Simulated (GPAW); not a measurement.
Two runs on KBr (Pm-3m).

It takes space group Pm-3m (No. 221, cubic). Conventional cell: a = 4.043 Å, b = 4.043 Å, c = 4.043 Å, α = 90.00°, β = 90.00°, γ = 90.00°. Nearest to K lie 8 Br at 3.50 Å. Nearest to Br lie 8 K at 3.50 Å. Farther neighbours and most contacts between anions are not listed.

```
K Br
1.0
     4.04350    0.00000    0.00000
     0.00000    4.04350    0.00000
     0.00000    0.00000    4.04350
K Br
1 1
Direct
  0.00000 0.00000 0.00000
  0.50000 0.50000 0.50000
```

The cell and positions are those that the Materials Project relaxed with its own functionals (PBE, PBE+U or r2SCAN), kept fixed. This is not the form that KBr usually takes at ambient conditions.

The first (GPAW, G0W0 on LDA, PAW, 4×4×4 mesh, 197 bands, screening to 120 eV, Godby-Needs plasmon pole) moved the gap on the mesh from 3.48 eV to 5.98 eV.

Question: What gap does the second give (GPAW, one-shot HSE06 on LDA, PAW, 4×4×4 mesh, static)?

4.94 eV, that is −1.04 eV from the first. A hybrid holds a fixed share of exchange, and no screening is computed.

The 4×4×4 mesh is coarse for this cell, which bears on the long-range parts of exchange and screening.

Wall times in the study that this comes from, which may hold more runs than are used here (GPAW, KBr, 2 atoms, cutoff 450 eV), all on 4 MPI ranks of Arm Neoverse V2, shared host:

| run | level | k-mesh | bands | screening cutoff | frequencies | wall time |
| --- | --- | --- | --- | --- | --- | --- |
| SCF | LDA | 6×6×6 | – | – | – | 3.6 s |
| states at fixed density | LDA | 4×4×4 | 434 | – | – | 12 s |
| G0W0 | LDA | 4×4×4 | 197 | 120 eV | plasmon pole | 39 s |
| hybrid levels | HSE06 on LDA | 4×4×4 | – | – | – | 2.7 s |

Each time is that of one step. Some steps read the files of earlier runs, which need not all be listed here.

[Paths, hosts, dates, memory and timing lines, banners, echoed tables and standing remarks are left out of the program output.]

[Logs are printed without paths, hosts, clocks, repeated set-up lines and the standing remarks that a program may print on its own settings, such as how far it seeks lower states.]

[Runs of the session that timed out or met a known fault of the program may be left out.]

[Hosts, paths, dates, database ids (printed as entryN), source tags and the programs' standing remarks are cut or masked in the printed files.]
